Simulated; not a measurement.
**Be_B in BN (F-43m), charge 0**

Aim: the structure, spin and electronic states of Be_B in BN (F-43m) with charge 0. The model is a cell of 64 host atoms with 1 B taken out and 1 Be put in.

Calculated with an electronic-structure code; plane-wave PAW DFT, PBE; relaxation and single points of a defect supercell.

### Step 1. The starting structure

The cell holds 64 atoms: 31 B, 32 N and 1 Be. Cell: a = 7.249 Å, b = 7.249 Å, c = 7.249 Å, α = 90.0°, β = 90.0°, γ = 90.0°. It derives from BN (space group F-43m). Nearest the centre at fractional (0.500, 0.500, 0.500): Be57 at 0.00 Å, N53 at 1.57 Å, N46 at 1.57 Å, N8 at 1.57 Å, N31 at 1.57 Å, B59 at 2.56 Å, B42 at 2.56 Å, B27 at 2.56 Å.

As a file:

```xyz
64
Lattice="7.2493 0.0000 0.0000 0.0000 0.0000 -7.2493 0.0000 7.2493 0.0000" Properties=species:S:1:pos:R:3 pbc="T T T"
B     0.0000    0.0000    0.0000
B     0.0000    1.8123   -1.8123
B     1.8123    1.8123    0.0000
B     1.8123    0.0000   -1.8123
N     0.9062    2.7185   -0.9062
N     0.9062    0.9062   -2.7185
N     2.7185    0.9062   -0.9062
N     2.7185    2.7185   -2.7185
B     0.0000    3.6247    0.0000
B     0.0000    5.4370   -1.8123
B     1.8123    5.4370    0.0000
B     1.8123    3.6247   -1.8123
N     0.9062    6.3432   -0.9062
N     0.9062    4.5308   -2.7185
N     2.7185    4.5308   -0.9062
N     2.7185    6.3432   -2.7185
B     0.0000    0.0000   -3.6247
B     0.0000    1.8123   -5.4370
B     1.8123    1.8123   -3.6247
B     1.8123    0.0000   -5.4370
N     0.9062    2.7185   -4.5308
N     0.9062    0.9062   -6.3432
N     2.7185    0.9062   -4.5308
N     2.7185    2.7185   -6.3432
B     0.0000    3.6247   -3.6247
B     0.0000    5.4370   -5.4370
B     1.8123    5.4370   -3.6247
B     1.8123    3.6247   -5.4370
N     0.9062    6.3432   -4.5308
N     0.9062    4.5308   -6.3432
N     2.7185    4.5308   -4.5308
N     2.7185    6.3432   -6.3432
B     3.6247    0.0000    0.0000
B     3.6247    1.8123   -1.8123
B     5.4370    1.8123    0.0000
B     5.4370    0.0000   -1.8123
N     4.5308    2.7185   -0.9062
N     4.5308    0.9062   -2.7185
N     6.3432    0.9062   -0.9062
N     6.3432    2.7185   -2.7185
B     3.6247    3.6247    0.0000
B     3.6247    5.4370   -1.8123
B     5.4370    5.4370    0.0000
B     5.4370    3.6247   -1.8123
N     4.5308    6.3432   -0.9062
N     4.5308    4.5308   -2.7185
N     6.3432    4.5308   -0.9062
N     6.3432    6.3432   -2.7185
B     3.6247    0.0000   -3.6247
B     3.6247    1.8123   -5.4370
B     5.4370    1.8123   -3.6247
B     5.4370    0.0000   -5.4370
N     4.5308    2.7185   -4.5308
N     4.5308    0.9062   -6.3432
N     6.3432    0.9062   -4.5308
N     6.3432    2.7185   -6.3432
Be    3.6247    3.6247   -3.6247
B     3.6247    5.4370   -5.4370
B     5.4370    5.4370   -3.6247
B     5.4370    3.6247   -5.4370
N     4.5308    6.3432   -4.5308
N     4.5308    4.5308   -6.3432
N     6.3432    4.5308   -4.5308
N     6.3432    6.3432   -6.3432
```

Known beforehand: the electronic dielectric constant, 4.61, and the static one, 6.97, from a response run on this crystal (DFPT, PBE) at that run's own cell.

The cell's shortest repeat is 7.2 Å.

The total moment is held at 1 μB.

### Step 2. Geometry, PBE

Each atom starts 0.05 Å or so off its site in a random direction: a symmetric start keeps its symmetry, and would miss off-centre moves and Jahn–Teller distortions. Forces are taken at the zone centre alone. The electron count is odd, so at least one spin is unpaired; this run locks the moment at 1 μB.

File q0_M1.relax_smeared/input.yaml:

```yaml
crystal:
  lattice:
    - [3.62467489, 0.0, 0.0]
    - [0.0, 0.0, -3.62467489]
    - [0.0, 3.62467489, 0.0]
  atoms:
    - { symbol: B, position: [0.0, 0.0, 0.0] }
    - { symbol: B, position: [0.0, 0.5, 0.5] }
    - { symbol: B, position: [0.5, 0.0, 0.5] }
    - { symbol: B, position: [0.5, 0.5, 0.0] }
    - { symbol: "N", position: [0.25, 0.25, 0.75] }
    - { symbol: "N", position: [0.25, 0.75, 0.25] }
    - { symbol: "N", position: [0.75, 0.25, 0.25] }
    - { symbol: "N", position: [0.75, 0.75, 0.75] }
  supercell: [2, 2, 2]
  defects: [{ substitution: { at: 56, symbol: Be } }]
basis:
  ecutwfc: 420
  xc_grid: 2
hamiltonian:
  xc: pbe
kpoints:
  mp_grid: { grid: [1, 1, 1] }
magnetization:
  spin_polarized: true
  initial_magnetization: 1
  spin_locking: { lock_magnetization: hard }
scf:
  occupations: { method: fermi_dirac, width: 0.01 }
  max_iter: 80
output:
  forces: true
  charged_corrections: { epsilon: 4.61, static_epsilon: 6.97 }
relax:
  f_tol: 0.01
  max_steps: 80
  random_displacement: { amplitude: 0.05, seed: 1764 }
checkpoint:
  write: "../q0_M1.relax_smeared.run"
  compress: false
  write_wavefunctions: true
  write_every: 100000
```

Launch:

```bash
$ dft run input.yaml --threads 4 --pin off --max-ram 9420MiB --backend cpu --events-out ev --progress --plain --runs-dir out
```

Numbers of over 12 decimals in the logs are rounded to 6 here.

The program printed:

```text
[... repeated set-up lines and file paths are left out, and long positions are rounded to six places ...]
Engine: dft, aarch64-unknown-linux-gnu
Pseudopotentials: kind: paw
Pseudopotential: B, paw, valence charge 3, recommended cutoff 420 eV (normal), B.paw
Pseudopotential: N, paw, valence charge 5, recommended cutoff 420 eV (normal), N.paw
Pseudopotential: Be, paw, valence charge 2, recommended cutoff 420 eV (normal), Be.paw
Functional definition: PBE
  parameter kappa = 0.804
  parameter beta = 0.066725
  exchange = pbe_x(kappa = kappa, mu = beta*pi^2/3)
  correlation = pbe_c(beta = beta)
Crystal: 64 atoms, lattice volume = 380.976 Å³
Basis set: ecut = 420 eV, 7441 PW (Γ), exchange–correlation on 100×100×100 points (8 copies of the dense FFT grid, shifted against one another)
Bands: 192, of which v1, the nominal top of the filled ones, is band 128 counted from 1 (127 counted from 0)
Symmetry: 1 space group operations
k-points: 1
Non-local potential: B, projectors of the file, l = 0: 2, l = 1: 2, l = 2: 1
Non-local potential: N, projectors of the file, l = 0: 2, l = 1: 2, l = 2: 1
Non-local potential: Be, projectors of the file, l = 0: 2, l = 1: 2, l = 2: 1
PAW form: soft (Blöchl's): semilocal exchange-correlation on the pseudo side does not see the compensation charge
PAW one-centre angular grid: B, 110 points (default); XC on 64 Gauss nodes
PAW one-centre angular grid: N, 110 points (default); XC on 64 Gauss nodes
PAW one-centre angular grid: Be, 110 points (default); XC on 64 Gauss nodes
Initial density: superposition of atomic densities (chi_scale 0.1, normalization cell, long waves kept (reshape's long-wave potential 0.03 eV rms))
Starting moments: Σ|m| = 1 μB on 64 of 64 sites
Initial wavefunctions: pseudopotential atomic-orbital guess
Functional: x = pbe(κ = 0.804, μ = 0.219515), c = pbe(β = 0.066725)
SCF iter   1: F=—  HF=-17304.686708 eV  |F-HF|=—  |Δ(HF+E_count)|=         —  Δρ=7.50e-2 (↑7.50e-2 ↓7.29e-2)  dr2=7.09e1  dr2_m=2.74e-2  M=1.000 μB ∫|m|=1.002 μB  β_m=0.30  ethr=3.10e-3  ⟨swp⟩=5.0  Hψ=1470  notcnv=0  defer=104
preconditioner: auto → Resta (q_TF=auto, 2.552 Å⁻¹)  ε∞=3.8  [insulator: Δε(μ)=0.117 eV  Ē_g=18.026 eV  σ=0.010 eV  W_gap=0.99  n_scr=92 (ndim 8)  ℏωp=30.4 eV  f_vac=0.000  D(μ)=0.56/eV (n_scr^D=0)  ε∞_Penn≈3.8]
spin=Collinear: Resta preconditioning applied to the charge; magnetization (m = ρ↑ − ρ↓) channel mixes plain (no charge-response kernel on spin).
SCF iter   2: F=—  HF=-17289.315135 eV  |F-HF|=—  |Δ(HF+E_count)|=    1.54e1  Δρ=4.63e-2 (↑4.63e-2 ↓4.51e-2)  dr2=2.55e1  dr2_m=1.39e-2  M=1.000 μB ∫|m|=1.014 μB  β_m=0.51  ethr=3.10e-3  ⟨swp⟩=2.0  Hψ=687  notcnv=0  defer=110
SCF iter   3: F=—  HF=-17281.915311 eV  |F-HF|=—  |Δ(HF+E_count)|=    7.40e0  Δρ=1.44e-2 (↑1.40e-2 ↓1.44e-2)  dr2=1.96e0  dr2_m=1.10e-2  M=1.000 μB ∫|m|=1.053 μB  β_m=0.68  ethr=3.10e-3  ⟨swp⟩=2.0  Hψ=548  notcnv=0  defer=110
SCF iter   4: F=—  HF=-17281.689643 eV  |F-HF|=—  |Δ(HF+E_count)|=   2.26e-1  Δρ=3.59e-3 (↑2.15e-3 ↓3.59e-3)  dr2=8.84e-2  dr2_m=4.97e-3  M=1.000 μB ∫|m|=1.092 μB  β_m=0.65  ethr=7.69e-4  ⟨swp⟩=3.0  Hψ=716  notcnv=0  defer=110
SCF iter   5: F=—  HF=-17281.699474 eV  |F-HF|=—  |Δ(HF+E_count)|=   9.83e-3  Δρ=2.09e-3 (↑9.98e-4 ↓2.09e-3)  dr2=2.03e-2  dr2_m=2.65e-3  M=1.000 μB ∫|m|=1.093 μB  β_m=0.68  ethr=3.47e-5  ⟨swp⟩=2.0  Hψ=504  notcnv=0  defer=110
SCF iter   6: F=—  HF=-17281.706889 eV  |F-HF|=—  |Δ(HF+E_count)|=   7.42e-3  Δρ=5.05e-4 (↑3.83e-4 ↓5.05e-4)  dr2=1.44e-3  dr2_m=1.07e-4  M=1.000 μB ∫|m|=1.096 μB  β_m=0.77  ethr=7.96e-6  ⟨swp⟩=2.0  Hψ=495  notcnv=0  defer=110
SCF iter   7: F=—  HF=-17281.708495 eV  |F-HF|=—  |Δ(HF+E_count)|=   1.61e-3  Δρ=2.13e-4 (↑1.24e-4 ↓2.13e-4)  dr2=2.03e-4  dr2_m=2.88e-5  M=1.000 μB ∫|m|=1.098 μB  β_m=0.72  ethr=5.64e-7  ⟨swp⟩=2.0  Hψ=548  notcnv=0  defer=110
SCF iter   8: F=—  HF=-17281.708604 eV  |F-HF|=—  |Δ(HF+E_count)|=   1.09e-4  Δρ=9.33e-5 (↑2.19e-5 ↓9.33e-5)  dr2=2.55e-5  dr2_m=7.67e-6  M=1.000 μB ∫|m|=1.098 μB  β_m=0.84  ethr=7.95e-8  ⟨swp⟩=2.0  Hψ=530  notcnv=0  defer=110
SCF iter   9: F=—  HF=-17281.708610 eV  |F-HF|=—  |Δ(HF+E_count)|=   5.71e-6  Δρ=2.63e-5 (↑7.29e-6 ↓2.63e-5)  dr2=1.94e-6  dr2_m=6.75e-7  M=1.000 μB ∫|m|=1.098 μB  β_m=0.92  ethr=9.80e-10  ⟨swp⟩=2.0  Hψ=1126  notcnv=0
SCF iter  10: F=—  HF=-17281.708610 eV  |F-HF|=—  |Δ(HF+E_count)|=   1.16e-7  Δρ=9.84e-6 (↑3.74e-6 ↓9.84e-6)  dr2=3.91e-7  dr2_m=8.03e-8  M=1.000 μB ∫|m|=1.099 μB  β_m=0.87  ethr=7.63e-10  ⟨swp⟩=3.5  Hψ=870  notcnv=0
SCF iter  11: F=-17281.708610 eV  HF=-17281.708610 eV  |F-HF|=5.07e-9  |Δ(HF+E_count)|=   4.20e-8  Δρ=1.62e-6 (↑1.23e-6 ↓1.62e-6)  dr2=1.61e-8  dr2_m=1.76e-9  M=1.000 μB ∫|m|=1.099 μB  ethr=1.53e-10  ⟨swp⟩=3.0  Hψ=785  notcnv=0
SCF 1 converged in 11 iterations: F = -17281.708610 eV  dr2 = 1.61e-8
  greatest PAW one-centre occupation: 0.796 electrons in one spin orbital (limit 2), on the N atom at site 45 (counted from 0), in its partial waves of l = 0
relax step   1: F+E_penalty+E_count = -17281.70860982 eV  Δ(F+E_penalty+E_count) = +0.000e0 eV  max|allowed force component| = 4.352e0 eV/Å  Δτ_max = 0.0000 Å  (11 SCF iters, dr2 threshold 2.50e-6 eV, accepted)
[... the SCF cycles and remarks between the steps are left out from here to the last step ...]
relax step   2: F+E_penalty+E_count = -17284.29500150 eV  Δ(F+E_penalty+E_count) = -2.586e0 eV  max|allowed force component| = 1.749e0 eV/Å  Δτ_max = 0.0774 Å  (7 SCF iters, dr2 threshold 1.00e-4 eV, accepted)
relax step   3: F+E_penalty+E_count = -17285.09606660 eV  Δ(F+E_penalty+E_count) = -8.011e-1 eV  max|allowed force component| = 2.430e-1 eV/Å  Δτ_max = 0.0489 Å  (6 SCF iters, dr2 threshold 1.00e-4 eV, accepted)
relax step   4: F+E_penalty+E_count = -17284.67535429 eV  Δ(F+E_penalty+E_count) = +4.207e-1 eV  max|allowed force component| = 1.232e0 eV/Å  Δτ_max = 0.0544 Å  (7 SCF iters, dr2 threshold 3.69e-6 eV, rejected (line search))
relax step   5: F+E_penalty+E_count = -17285.11394742 eV  Δ(F+E_penalty+E_count) = -1.788e-2 eV  max|allowed force component| = 5.762e-2 eV/Å  Δτ_max = 0.0126 Å  (8 SCF iters, accepted)
relax step   6: F+E_penalty+E_count = -17285.11450015 eV  Δ(F+E_penalty+E_count) = -5.527e-4 eV  max|allowed force component| = 1.450e-2 eV/Å  Δτ_max = 0.0034 Å  (6 SCF iters, dr2 threshold 2.07e-7 eV, accepted)
SCF iter   1: F=—  HF=-17285.114610 eV  |F-HF|=—  |Δ(HF+E_count)|=         —  Δρ=1.18e-4 (↑5.67e-5 ↓1.18e-4)  dr2=6.58e-5  dr2_m=8.25e-6  M=1.000 μB ∫|m|=1.122 μB  β_m=0.30  ethr=1.87e-7  ⟨swp⟩=4.0  Hψ=900  notcnv=0  defer=110
SCF iter   2: F=—  HF=-17285.114605 eV  |F-HF|=—  |Δ(HF+E_count)|=   5.80e-6  Δρ=8.02e-5 (↑3.94e-5 ↓8.02e-5)  dr2=2.71e-5  dr2_m=4.15e-6  M=1.000 μB ∫|m|=1.122 μB  β_m=0.58  ethr=2.58e-8  ⟨swp⟩=1.0  Hψ=442  notcnv=0  defer=110
SCF iter   3: F=—  HF=-17285.114599 eV  |F-HF|=—  |Δ(HF+E_count)|=   6.11e-6  Δρ=1.63e-5 (↑7.43e-6 ↓1.63e-5)  dr2=1.01e-6  dr2_m=2.25e-7  M=1.000 μB ∫|m|=1.122 μB  β_m=0.60  ethr=1.06e-8  ⟨swp⟩=2.0  Hψ=461  notcnv=0  defer=110
iter 4 did not close the SCF: its close was put off for a magnetic moment that had not settled (scf_convergence_deferred on its scf_iter line)
SCF iter   4: F=-17285.114598 eV  HF=-17285.114598 eV  |F-HF|=2.20e-9  |Δ(HF+E_count)|=   1.04e-7  Δρ=3.17e-6 (↑2.77e-6 ↓3.17e-6)  dr2=4.32e-8  dr2_m=1.30e-8  M=1.000 μB ∫|m|=1.122 μB  β_m=0.76  ethr=3.92e-11  ⟨swp⟩=2.0  Hψ=1151  notcnv=0
iter 5 did not close the SCF: its close was put off for a magnetic moment that had not settled (scf_convergence_deferred on its scf_iter line)
SCF iter   5: F=-17285.114598 eV  HF=-17285.114598 eV  |F-HF|=3.40e-9  |Δ(HF+E_count)|=   1.06e-8  Δρ=7.56e-7 (↑7.56e-7 ↓7.23e-7)  dr2=5.45e-9  dr2_m=3.53e-10  M=1.000 μB ∫|m|=1.122 μB  β_m=0.71  ethr=1.70e-11  ⟨swp⟩=1.0  Hψ=902  notcnv=0
SCF iter   6: F=-17285.114598 eV  HF=-17285.114598 eV  |F-HF|=2.18e-11  |Δ(HF+E_count)|=  5.64e-10  Δρ=2.39e-7 (↑1.99e-7 ↓2.39e-7)  dr2=2.93e-10  dr2_m=7.30e-11  M=1.000 μB ∫|m|=1.122 μB  ethr=2.14e-12  ⟨swp⟩=1.0  Hψ=915  notcnv=0
SCF 7 converged in 6 iterations: F = -17285.114598 eV  dr2 = 2.93e-10
relax step   7: F+E_penalty+E_count = -17285.11459844 eV  Δ(F+E_penalty+E_count) = -9.830e-5 eV  max|allowed force component| = 6.361e-3 eV/Å  Δτ_max = 0.0010 Å  (6 SCF iters, accepted)
NSCF: frozen V_eff on 1 k-points
the band table was solved once a step of the walk had ended and its energy, with any forces and stress, was formed, with the checks that follow a solve (2007 applications of the Hamiltonian). They found nothing against the state; [...]
SCF converged after 6 iterations
Stability checked in part: among states of this total moment the steps that led to this state did not find it unstable. No probe was made; neither looks for a lower state of another moment (fixed_total_moment; see scf.lower_state_search)
Magnetization: 1.0000 μB (128.0000 up, 127.0000 down)
Absolute magnetization: 1.1254 μB (∫|ρ↑−ρ↓|, with the PAW one-centre terms)
Spin contamination: 0.0004 ħ² per cell (⟨S²⟩ above its minimum at these occupations)
Per-site moments (μB) at R_I (Å): [(0.000219701, 0.646120), (0.000128336, 0.645442), (0.000128787, 0.645424), [... 61 left out ...]
Free energy (F): -17285.114598 eV
Harris-Foulkes:  -17285.114598 eV  (|F-HF|=2.18e-11)
Internal energy: -17285.114589 eV  (E = F + TS)
E sigma→0 (E₀):  -17285.114594 eV
Entropy (-TS):   -0.000010 eV (-0.000 meV/atom)
Fermi energy:    11.218444 (↑ 13.323879, ↓ 11.181306) eV
--- Per-component energies (eV) ---
  E_band       = 818.986925
  E_kinetic    = 5911.653772
  E_local      = -5684.521030  (includes V_loc(G=0)·N_el)
  E_nonlocal   = 1803.764178
  E_hartree    = 1602.004936
  E_xc         = -2975.331247
  E_vxc        = -3698.413337  (∫ρ·V_xc dr)
  E_paw        = -6588.054081  (= ΣΔE_a)
  E_vpaw       = -717.509836  (= ΣTr[D̂ρ^β])
  E_aug_tail   = 0.003283  (compensation charges beyond the density's cutoff)
  E_ewald      = -11354.634400
  E_smearing   = -0.000010  (= −TS)
  E_closure    = -0.000000  (closes the sum)
  Σ components = -17285.114598   (vs F -17285.114598, Δ=0.00e0)
--- Forces (eV/Å), atoms counted from 1 ---
  atom   1  B      0.00073833    -0.00135565     0.00114596
  atom   2  B      0.00033638    -0.00048296    -0.00116568
  [... 5 atoms left out ...]
  atom   8  N     -0.00440820     0.00327354     0.00013684
  [... 3 atoms left out ...]
  atom  12  B     -0.00049757    -0.00315483    -0.00180211
  [... 6 atoms left out ...]
  atom  19  B      0.00084945    -0.00014135     0.00023741
  [... 7 atoms left out ...]
  atom  27  B     -0.00015900    -0.00450999    -0.00048500
  [... 3 atoms left out ...]
  atom  31  N     -0.00344625     0.00330406    -0.00034964
  [... 10 atoms left out ...]
  atom  42  B      0.00014130    -0.00161575    -0.00206802
  [... 3 atoms left out ...]
  atom  46  N      0.00013877     0.00546076     0.00224764
  [... 6 atoms left out ...]
  atom  53  N     -0.00387262     0.00408684     0.00071823
  [... 3 atoms left out ...]
  atom  57  Be     0.00319182    -0.00636092    -0.00226109
  [... 2 atoms left out ...]
  atom  60  B     -0.00010447    -0.00406323    -0.00304125
  [... 4 atoms left out ...]
  max |Σ_I F_I| component: 6.54e-6 eV/Å
--- Band table (eV) ---
  k-point 0 ↑: bands = ["-9.1401", "-7.2547", "-7.2546", "-7.2325", [... 184 left out ...] "23.2591", "23.3306", "23.4487", "23.4495"]
  k-point 0 ↓: bands = ["-9.1115", "-7.2251", "-7.2251", "-7.1947", [... 184 left out ...] "23.2659", "23.3534", "23.4563", "23.4571"]
--- Relaxed structure (7 steps of the walk, 6 accepted, 0 SCFs on fresh bases) ---
  F+E_penalty+E_count = -17285.11459844 eV   max|allowed force component| = 6.361e-3 eV/Å
  atoms:
    - { symbol: B, position: [0.000116, -0.000217, -0.000484] }
    - { symbol: B, position: [-0.000253, 0.249863, 0.249584] }
    [... 5 atoms left out ...]
    - { symbol: N, position: [0.369283, 0.368930, 0.366364] }
    [... 3 atoms left out ...]
    - { symbol: B, position: [0.250368, 0.250013, 0.497555] }
    [... 6 atoms left out ...]
    - { symbol: B, position: [0.250038, 0.497204, 0.249682] }
    [... 7 atoms left out ...]
    - { symbol: B, position: [0.250359, 0.501752, 0.749289] }
    [... 3 atoms left out ...]
    - { symbol: N, position: [0.369276, 0.632909, 0.630346] }
    [... 10 atoms left out ...]
    - { symbol: B, position: [0.502092, 0.250006, 0.749277] }
    [... 3 atoms left out ...]
    - { symbol: N, position: [0.633244, 0.368931, 0.630338] }
    [... 6 atoms left out ...]
    - { symbol: N, position: [0.633610, 0.633258, 0.366009] }
    [... 3 atoms left out ...]
    - { symbol: Be, position: [0.498692, 0.498359, 0.500956] }
    [... 2 atoms left out ...]
    - { symbol: B, position: [0.749668, 0.749310, 0.498148] }
    [... 4 atoms left out ...]
```

It took 26 s on 4 threads of Arm Neoverse V2, shared host; peak memory 0.75 GiB.

Relaxation path:

```csv
step,energy less that of the first step (eV),largest force component (eV/Å)
1,0.0000,4.3517
2,-2.5864,1.7488
3,-3.3875,0.2430
4,-2.9667,1.2317
5,-3.4053,0.0576
6,-3.4059,0.0145
7,-3.4060,0.0064
```

Relaxation step 4 was tried and not accepted.

The atoms that moved most (Å, from the sites as typed, ahead of the random displacement, the mean shift of all atoms taken out):

```csv
atom,dx,dy,dz,length
N53,0.059,-0.059,-0.059,0.102
N8,-0.045,-0.056,0.045,0.085
N31,-0.045,0.045,-0.056,0.085
N46,0.056,0.045,0.045,0.085
Be57,-0.013,0.013,0.013,0.023
B59,-0.004,0.003,0.021,0.022
B44,-0.004,0.021,0.003,0.022
B28,-0.003,0.021,0.004,0.022
```

The largest force component ends at 0.0064 eV/Å, within the tolerance of 0.01 eV/Å. The energy fell by 3.41 eV, counted from the randomly displaced start.

Neighbours of Be57 at the end:

```csv
atom,distance (Å)
N31,1.647
N46,1.647
N8,1.647
N53,1.694
B27,2.546
B12,2.546
B42,2.546
B59,2.562
B58,2.562
B28,2.563
B44,2.563
B34,2.563
B19,2.563
B60,2.573
B50,2.573
B51,2.573
```

(Part 1 of 2 ends here.)

[Logs are printed without paths, hosts, clocks, repeated set-up lines and the standing remarks that a program may print on its own settings, such as how far it seeks lower states.]

[Hosts, paths, dates, database ids (printed as entryN), source tags and the programs' standing remarks are cut or masked in the printed files.]

[A defect's name tells the site on which it was built; relaxed atoms can leave that site.]

[For some hosts the program warned that the k-mesh of the response run may be too coarse for force constants and the static dielectric constant; such warnings are not shown here.]
